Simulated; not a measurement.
**Heat carried by phonons in TePb (Fm-3m)**

Aim: the lattice thermal conductivity of TePb against temperature, and which phonons carry it.

What experiment has found for this phase:
- thermal conductivity 2.4 W/m/K near room temperature (given in “Ultralow thermal conductivity from transverse acoustic phonon suppression in distorted crystalline \alpha-MgAgSb”, 2020, arxiv:2001.07070)
- thermal conductivity 2.4 W/m/K near room temperature (given in “Ultralow thermal conductivity from transverse acoustic phonon suppression in distorted crystalline α-MgAgSb”, 2020, pmc:7029039)

Calculated with an electronic-structure code; DFT LDA, scalar-relativistic, plane waves, PAW, in the first sound run; inputs show where later runs differ.

### Step 1. The structure

The structure is cubic, space group Fm-3m (No. 225). Conventional cell: a = 6.462 Å, b = 6.462 Å, c = 6.462 Å, α = 90.00°, β = 90.00°, γ = 90.00°. Nearest to Te lie 6 Pb at 3.23 Å. Nearest to Pb lie 6 Te at 3.23 Å. Farther neighbours and most contacts between anions are not listed.

Coordinates:

```cif
data_structure
_symmetry_space_group_name_H-M 'P 1'
_symmetry_Int_Tables_number 1
_cell_length_a 4.5693
_cell_length_b 4.5693
_cell_length_c 4.5693
_cell_angle_alpha 60.000
_cell_angle_beta 60.000
_cell_angle_gamma 60.000
_cell_volume 67.46
loop_
_atom_site_label
_atom_site_type_symbol
_atom_site_fract_x
_atom_site_fract_y
_atom_site_fract_z
_atom_site_occupancy
Te1 Te 0.50000 0.50000 0.50000 1
Pb2 Pb 0.00000 0.00000 0.00000 1
```

### Step 2. Probe on a coarse mesh

A cheap single point shows whether the cell is a metal or an insulator and how far it is from rest; that sets the k-mesh and the occupations of what follows.

File input.yaml:

```yaml
crystal:
  lattice:
    - [0.0, 3.231, 3.231]
    - [3.231, 0.0, 3.231]
    - [3.231, 3.231, 0.0]
  atoms:
    - { symbol: Te, position: [0.5, 0.5, 0.5] }
    - { symbol: Pb, position: [0.0, 0.0, 0.0] }
kpoints:
  mp_grid: { grid: [6, 6, 6] }
hamiltonian:
  xc: lda
scf:
  occupations: { method: gaussian, width: 0.1 }
output:
  forces: true
  stress: true
  eigenvalues: true
```

Launch:

```
dft run input.yaml --threads 4 --pin off --max-ram 16384MiB --backend cpu --events-out ev --progress --plain --runs-dir out
```

Numbers of over 12 decimals in the logs are rounded to 6 here.

What it wrote:

```text
Engine: dft, aarch64-unknown-linux-gnu
Pseudopotentials: kind: paw
Pseudopotential: Te, paw, valence charge 16, recommended cutoff 420 eV (normal), Te.paw
Pseudopotential: Pb, paw, valence charge 14, recommended cutoff 420 eV (normal), Pb.paw
Functional definition: SPW92
  exchange = slater_x
  correlation = pw_c
Crystal: 2 atoms, lattice volume = 67.459 Å³
Basis set: ecut = 420 eV, 1363 PW (Γ)
Bands: 19, of which v1, the nominal top of the filled ones, is band 15 counted from 1 (14 counted from 0)
Symmetry: 48 space group operations
Space group: Fm-3m (ITA 225), of the structure as read, at distance tolerance 4.1e-5 Å
k-points: 16 of 216
Non-local potential: Te, projectors of the file, l = 0: 2, l = 1: 2, l = 2: 2, l = 3: 2
Non-local potential: Pb, projectors of the file, l = 0: 2, l = 1: 2, l = 2: 2, l = 3: 2
PAW form: soft (Blöchl's): semilocal exchange-correlation on the pseudo side does not see the compensation charge
PAW frozen core: Te, regenerated for the run's functional, and the local potential with it (the file was generated under x = pbe(κ = 0.804, μ = 0.219515), c = pbe(β = 0.066725))
PAW frozen core: Pb, regenerated for the run's functional, and the local potential with it (the file was generated under x = pbe(κ = 0.804, μ = 0.219515), c = pbe(β = 0.066725))
PAW one-centre angular grid: Te, 590 points (default); XC on 64 Gauss nodes
PAW one-centre angular grid: Pb, 590 points (default); XC on 64 Gauss nodes
Initial density: superposition of atomic densities (neutral atoms: chi_scale 0, normalization atom), corrected by the library's trained network
Initial wavefunctions: pseudopotential atomic-orbital guess
Functional: x = slater, c = lda
SCF iter   1: F=—  HF=-18430.260848 eV  |F-HF|=—  |Δ(HF+E_count)|=         —  Δρ=4.29e-3  dr2=7.12e-3  ethr=1.77e-3  ⟨swp⟩=6.4  Hψ=1555  notcnv=0
preconditioner: auto → none  [insulator: Δε(μ)=0.638 eV  Ē_g=14.622 eV  σ=0.100 eV  W_gap=1.00  n_scr=14 (ndim 8)  ℏωp=20.2 eV  f_vac=0.014  D(μ)=0.00/eV (n_scr^D=0)  ε∞_Penn≈2.9]
SCF iter   2: F=—  HF=-18430.256445 eV  |F-HF|=—  |Δ(HF+E_count)|=   4.40e-3  Δρ=1.80e-3  dr2=1.05e-3  ethr=2.37e-5  ⟨swp⟩=2.4  Hψ=653  notcnv=0
SCF iter   3: F=—  HF=-18430.256298 eV  |F-HF|=—  |Δ(HF+E_count)|=   1.47e-4  Δρ=4.61e-4  dr2=2.89e-4  ethr=3.51e-6  ⟨swp⟩=2.0  Hψ=459  notcnv=0
SCF iter   4: F=—  HF=-18430.256212 eV  |F-HF|=—  |Δ(HF+E_count)|=   8.60e-5  Δρ=1.47e-4  dr2=9.35e-6  ethr=9.63e-7  ⟨swp⟩=2.6  Hψ=438  notcnv=0
SCF iter   5: F=—  HF=-18430.256212 eV  |F-HF|=—  |Δ(HF+E_count)|=   8.07e-8  Δρ=2.70e-5  dr2=5.26e-7  ethr=3.12e-8  ⟨swp⟩=2.2  Hψ=538  notcnv=0
SCF iter   6: F=-18430.256212 eV  HF=-18430.256212 eV  |F-HF|=2.87e-9  |Δ(HF+E_count)|=   2.63e-7  Δρ=5.65e-6  dr2=1.40e-8  ethr=3.33e-10  ⟨swp⟩=6.8  Hψ=1568  notcnv=0
SCF 1 converged in 6 iterations: F = -18430.256212 eV  dr2 = 1.40e-8
  greatest PAW one-centre occupation: 0.999 electrons in one spin orbital (limit 2), on the Te atom at site 0 (counted from 0), in its partial waves of l = 2
SCF converged after 6 iterations
Free energy (F): -18430.256212 eV
Harris-Foulkes:  -18430.256212 eV  (|F-HF|=2.87e-9)
Internal energy: -18430.256212 eV  (E = F + TS)
E sigma→0 (E₀):  -18430.256212 eV
Entropy (-TS):   -0.000000 eV (-0.000 meV/atom)
Fermi energy:    8.665903 eV
--- Per-component energies (eV) ---
  E_band       = -325.088997
  E_kinetic    = 469.893347
  E_local      = -2396.483392  (includes V_loc(G=0)·N_el)
  E_nonlocal   = 49.370918
  E_hartree    = 1253.895264
  E_xc         = -343.347817
  E_vxc        = -238.748462  (∫ρ·V_xc dr)
  E_paw        = -14611.266154  (= ΣΔE_a)
  E_vpaw       = -716.911447  (= ΣTr[D̂ρ^β])
  E_aug_tail   = -0.000162  (compensation charges beyond the density's cutoff)
  E_ewald      = -2852.919164
  E_core_change = 0.600948  (= ΣΔE_core)
  E_smearing   = -0.000000  (= −TS)
  E_closure    = -0.000000  (closes the sum)
  Σ components = -18430.256212   (vs F -18430.256212, Δ=0.00e0)
--- Forces (eV/Å), atoms counted from 1 ---
  atom   1  Te     0.00000000    -0.00000000     0.00000000
  atom   2  Pb    -0.00000000     0.00000000     0.00000000
  max |Σ_I F_I| component: 3.48e-29 eV/Å
--- Stress (GPa, compression-positive) ---
       -1.704086       0.000000       0.000000
        0.000000      -1.704086       0.000000
       -0.000000       0.000000      -1.704086
  P = ⅓ Tr σ = -1.7041 GPa (-17.041 kbar)
--- Band table (eV; the first three rows and the last of 16) ---
  k-point 0: bands = [... 11 lower, 2.6170, 7.0241, 7.0241, 7.0241, 12.3500, 12.3500, 12.3500, 14.2035]
  k-point 1: bands = [... 11 lower, 1.9134, 7.0979, 7.0979, 7.3922, 11.1759, 11.4400, 11.4400, 14.0058]
  k-point 2: bands = [... 11 lower, 0.5461, 7.3190, 7.3190, 7.9499, 9.7353, 10.1597, 10.1597, 14.9261]
  k-point 15: bands = [... 11 lower, 0.4422, 4.1931, 5.0167, 7.1012, 11.0900, 12.6732, 14.2728, 14.3140]
```

The job ended after 1.1 s (4 threads of Arm Neoverse V1, shared host; peak memory 0.33 GiB; 2.2 s of CPU time).

The column dr2 measures how far the density is from self-consistency, as an energy; F and HF (Harris–Foulkes) agree once it is small.

Numbers from this step:

```
pressure          : -1.704 GPa
volume per atom   : 33.73 Å³
gap on the k-mesh : 0.6505 eV
```

The start is under -1.7 GPa at this level and looks like an insulator or semiconductor on this mesh.

### Step 3. Relaxation

Phonons are second derivatives about a minimum, so cell and atoms are relaxed first, inside the symmetry of the start.

input.yaml, the sections that differ from step 2:

```yaml
kpoints:
  mp_grid: { grid: [8, 8, 8] }
scf:
  occupations: { method: gaussian, width: 0.02 }
output:
  forces: true
  stress: true
  eigenvalues: true
  write_density: true
  write_potential: true
  elf: true
  volumetric_format: npy
relax:
  adjacent_minimum: "off"
  f_tol: 0.005
  max_steps: 80
  cell: { stress_tol: 0.05 }
# crystal, hamiltonian: as in step 2
```

What it wrote:

```text
[...]
Crystal: 2 atoms, lattice volume = 67.459 Å³
Basis set: ecut = 420 eV, 1363 PW (Γ)
Bands: 19, of which v1, the nominal top of the filled ones, is band 15 counted from 1 (14 counted from 0)
Symmetry: 48 space group operations
[...]
k-points: 29 of 512
[...]
SCF iter   1: F=—  HF=-18430.259918 eV  |F-HF|=—  |Δ(HF+E_count)|=         —  Δρ=4.28e-3  dr2=7.18e-3  ethr=1.77e-3  ⟨swp⟩=6.8  Hψ=2900  notcnv=0
[...]
SCF iter   6: F=-18430.255074 eV  HF=-18430.255074 eV  |F-HF|=1.48e-9  |Δ(HF+E_count)|=   4.34e-7  Δρ=5.73e-6  dr2=1.61e-8  ethr=3.33e-10  ⟨swp⟩=11.2  Hψ=4497  notcnv=0
SCF 1 converged in 6 iterations: F = -18430.255074 eV  dr2 = 1.61e-8
[...]
relax step   1: F+E_penalty+E_count = -18430.25507392 eV  Δ(F+E_penalty+E_count) = +0.000e0 eV  max|allowed force component| = 1.795e-29 eV/Å  Δτ_max = 0.0000 Å  P = -1.708 GPa  Ω = 67.459 Å³  (6 SCF iters, dr2 threshold 1.00e-7 eV, accepted)
Crystal: 2 atoms, lattice volume = 64.072 Å³
Basis set: ecut = 420 eV, 1243 PW (Γ)
[...]
iter 1 solved again at ethr=2.36e-6 eV; its pass at ethr=3.10e-3 eV (dr2=7.09e-4 eV) is discarded
[...]
SCF iter   6: F=-18430.267776 eV  HF=-18430.267776 eV  |F-HF|=3.64e-12  |Δ(HF+E_count)|=  3.38e-10  Δρ=1.88e-7  dr2=1.68e-11  ethr=7.39e-12  ⟨swp⟩=5.9  Hψ=3149  notcnv=0
SCF 2 converged in 6 iterations: F = -18430.267776 eV  dr2 = 1.68e-11
relax step   2: F+E_penalty+E_count = -18430.26777614 eV  Δ(F+E_penalty+E_count) = -1.270e-2 eV  max|allowed force component| = 1.170e-29 eV/Å  Δτ_max = 0.0000 Å  P = +0.677 GPa  Ω = 64.072 Å³  energy of the carried Pulay correction = +5.766e-4 eV  (6 SCF iters, dr2 threshold 2.00e-7 eV, accepted)
Crystal: 2 atoms, lattice volume = 64.998 Å³
[...]
SCF iter   3: F=-18430.269409 eV  HF=-18430.269409 eV  |F-HF|=2.30e-8  |Δ(HF+E_count)|=   9.22e-7  Δρ=1.46e-5  dr2=7.80e-8  ethr=6.67e-10  ⟨swp⟩=9.1  Hψ=4233  notcnv=0
SCF 3 converged in 3 iterations: F = -18430.269409 eV  dr2 = 7.80e-8
relax step   3: F+E_penalty+E_count = -18430.26940921 eV  Δ(F+E_penalty+E_count) = -1.633e-3 eV  max|allowed force component| = 2.087e-30 eV/Å  Δτ_max = 0.0000 Å  P = -0.045 GPa  Ω = 64.998 Å³  energy of the carried Pulay correction = +4.140e-4 eV  (3 SCF iters, dr2 threshold 2.00e-7 eV, accepted)
[...]
SCF iter   6: F=-18430.269012 eV  HF=-18430.269012 eV  |F-HF|=7.28e-12  |Δ(HF+E_count)|=  7.28e-12  Δρ=9.27e-9  dr2=2.71e-14  ethr=1.00e-12  ⟨swp⟩=5.0  Hψ=2448  notcnv=0
SCF 4 converged in 6 iterations: F = -18430.269012 eV  dr2 = 2.71e-14
relax step   4: F+E_penalty+E_count = -18430.26901199 eV  Δ(F+E_penalty+E_count) = +3.972e-4 eV  max|allowed force component| = 6.820e-30 eV/Å  Δτ_max = 0.0000 Å  P = -0.048 GPa  Ω = 64.998 Å³  stress off target by 4.83e-2 GPa  SCF on the basis re-selected at this cell (its energy is not comparable with the rows above)  (6 SCF iters)
basis re-selected at this cell: Δ(F+E_penalty+E_count) = +3.972e-4 eV, ΔP = -0.003 GPa vs the last step (what re-selecting the basis moved, of the pressure what is left beyond the Pulay correction that the steps carried, after the strain that the cell walked since its last selection, with what the two solves' SCF thresholds leave and, on support functions, any second-order correction that the steps lacked; it is no m [...]
SCF converged after 6 iterations
Free energy (F): -18430.269012 eV
[...]
Internal energy: -18430.269012 eV  (E = F + TS)
E sigma→0 (E₀):  -18430.269012 eV
Fermi energy:    9.240290 eV
[...]
--- Stress (GPa, compression-positive) ---
       -0.048272      -0.000000      -0.000000
       -0.000000      -0.048272      -0.000000
       -0.000000      -0.000000      -0.048272
  P = ⅓ Tr σ = -0.0483 GPa (-0.483 kbar)
--- Band table (eV; the first three rows and the last of 29) ---
  k-point 0: bands = [... 11 lower, 3.3158, 7.4838, 7.4838, 7.4838, 12.9954, 12.9954, 12.9954, 14.7262]
  k-point 1: bands = [... 11 lower, 2.8382, 7.5269, 7.5269, 7.7565, 12.1946, 12.3838, 12.3838, 14.5104]
  k-point 2: bands = [... 11 lower, 1.7848, 7.6612, 7.6612, 8.2417, 10.9841, 11.3225, 11.3225, 14.8211]
  k-point 28: bands = [... 11 lower, 0.7504, 4.9109, 4.9109, 8.5622, 10.5154, 14.1512, 14.1512, 15.8469]
--- Relaxed structure (3 steps of the walk, 3 accepted, 1 SCFs on fresh bases) ---
  F+E_penalty+E_count = -18430.26901199 eV   max|allowed force component| = 6.820e-30 eV/Å   (the final SCF, on the basis selected at the relaxed cell)
  cell:  # Å, volume = 64.9980 Å³
    - [0, 3.191220, 3.191220]
    - [3.191220, 0, 3.191220]
    - [3.191220, 3.191220, 0]
  atoms:
    - { symbol: Te, position: [0.5, 0.5, 0.5] }
    - { symbol: Pb, position: [0, 0, 0] }
```

Run time: 3.1 s. Hardware: 4 threads; peak memory 0.38 GiB; 11 s of CPU time.

Relaxation path:

```
step  energy less that of the first step (eV)  largest force component (eV/Å)  pressure (GPa)  volume (Å³)
   1                                   0.0000                          0.0000           -1.71        67.46
   2                                  -0.0127                          0.0000            0.68        64.07
   3                                  -0.0143                          0.0000           -0.05        65.00
  4*                                  -0.0139                          0.0000           -0.05        65.00
```

Relaxation steps marked * repeat the geometry before them on a plane-wave basis chosen anew for their cell, so energy and pressure can jump there.

Forces are held to the 48 operations that the run works with; a distortion that breaks them can't arise in this run.

```
conventional cell, symmetrised  before  after  change
                         a (Å)   6.462  6.382  -1.2 %
                         b (Å)   6.462  6.382  -1.2 %
                         c (Å)   6.462  6.382  -1.2 %
              volume (Å³/atom)   33.73  32.50  -3.6 %
```

Final coordinates:

```
Te Pb
1.0
     0.00000    3.19122    3.19122
     3.19122    0.00000    3.19122
     3.19122    3.19122    0.00000
Te Pb
1 1
Direct
  0.50000 0.50000 0.50000
  0.00000 0.00000 0.00000
```

Numbers from this step:

```yaml
pressure: -0.04827 GPa
gap_on_the_k_mesh: 0.5721 eV
volume_per_atom: 32.50 Å³
```

Electrostatic potential energy in the ac plane of the conventional cell at fractional y = 0.000, with atoms of Te and Pb within 0.2 Å of it. With pseudopotentials it is smooth inside the atoms' cores, unlike the true potential.

Ten even steps from '0' (-32 eV) to '9' (34 eV), each cell a mean:
```
101565459973565301
003566535644566410
245666654345666643
566666665566666665
666666666666666666
556666655456666655
334666531024666543
853566400002566447
983565201200465369
973565301101565459
644566410003566535
345666643245666654
566666665566666665
666666666666666666
456666655556666655
024666543334666531
002566447853566400
200465369983565201
```
Columns run along a (6.4 Å; values clipped at the 3rd and 97th percentile), rows up along c (6.4 Å), edges of the conventional cell, whose origin can differ from the input's. Atoms in or near the plane, at fractional coordinates: Te at (0.50, 0.00), Te at (0.00, 0.50), Pb at (0.00, 0.00), Pb at (0.50, 0.50).

Valence density in the ac plane of the conventional cell at fractional y = 0.000, with atoms of Te and Pb within 0.2 Å of it. It is the smooth field of the valence electrons, not physical close to the nuclei.

Ten steps, logarithmic in the rise over the least value, from '_' (0 e/Å³) to '@' (15 e/Å³), each cell a mean:
```
%%##==::....--**@@@@##==::....--**%%
**++--......::==****++--......::==**
----..______..::------::..____..::--
....__________....::....________....
....__________........__________....
::::..________..::::::..______....::
++--::..____..--==++==::..__..::--==
%%**--::....--++####**==::....--++##
@@%%++::....--**%%%%##++::..::--**@@
@@##==::....--**%%%%##==::....--**@@
**++--......::==****++--......::==**
----::..____..::------..______..::--
::....________........__________....
....__________........__________....
::::..______....::::::..________..::
++==::..__..::--==++--::..____..--==
##**==::....--++##%%**--::....--++##
%%##++::..::--**@@@@%%++::....--**%%
```
Columns run along a (6.4 Å), rows up along c (6.4 Å), edges of the conventional cell, whose origin can differ from the input's. Atoms in or near the plane, at fractional coordinates: Te at (0.50, 0.00), Te at (0.00, 0.50), Pb at (0.00, 0.00), Pb at (0.50, 0.50).

ELF in the ac plane of the conventional cell at fractional y = 0.000, with atoms of Te and Pb within 0.2 Å of it. It is the smooth field of the valence electrons, not physical close to the nuclei.

Ten even steps from '_' (0.01) to '@' (0.62), each cell a mean:
```
__::**++++@@%%++..__::##@@##==**==..
==++**====%%@@##++==**%%@@**--++**==
**++==--::**@@@@%%%%@@@@%%==::==++**
====--....--**%%@@@@%%##==....::--==
##**++::....::==++++==--::....==**##
@@@@@@**::..--==++++==--::::==%%@@@@
##%%@@@@++--==********++----##@@%%##
::==%%@@**==++++::..==**====%%@@**::
__::##@@##==**==____..**++++@@%%==__
__::##@@##==**==..__::**++++@@%%++..
==**%%@@**--++**====++**====%%@@##++
%%@@@@%%==::==++****++==--::**@@@@%%
@@%%##==....::--======--....--**%%@@
++==--::....==**####**++::....::==++
++==--::::==%%@@@@@@@@@@**::..--==++
****++----##@@%%####%%@@@@++--==****
..==**====%%@@**::::==%%@@**==++++::
__..**++++@@%%==____::##@@##==**==__
```
Columns run along a (6.4 Å), rows up along c (6.4 Å), edges of the conventional cell, whose origin can differ from the input's. Atoms in or near the plane, at fractional coordinates: Te at (0.50, 0.00), Te at (0.00, 0.50), Pb at (0.00, 0.00), Pb at (0.50, 0.50).

The relaxation ends with a pressure of -0.05 GPa.

(Continued in part 2 of 3.)

[Logs are printed without paths, hosts, clocks, repeated set-up lines and the standing remarks that a program may print on its own settings, such as how far it seeks lower states.]

[Hosts, paths, dates, database ids (printed as entryN), source tags and the programs' standing remarks are cut or masked in the printed files.]

[A step with changed settings may run another functional than the one named; its input shows which.]
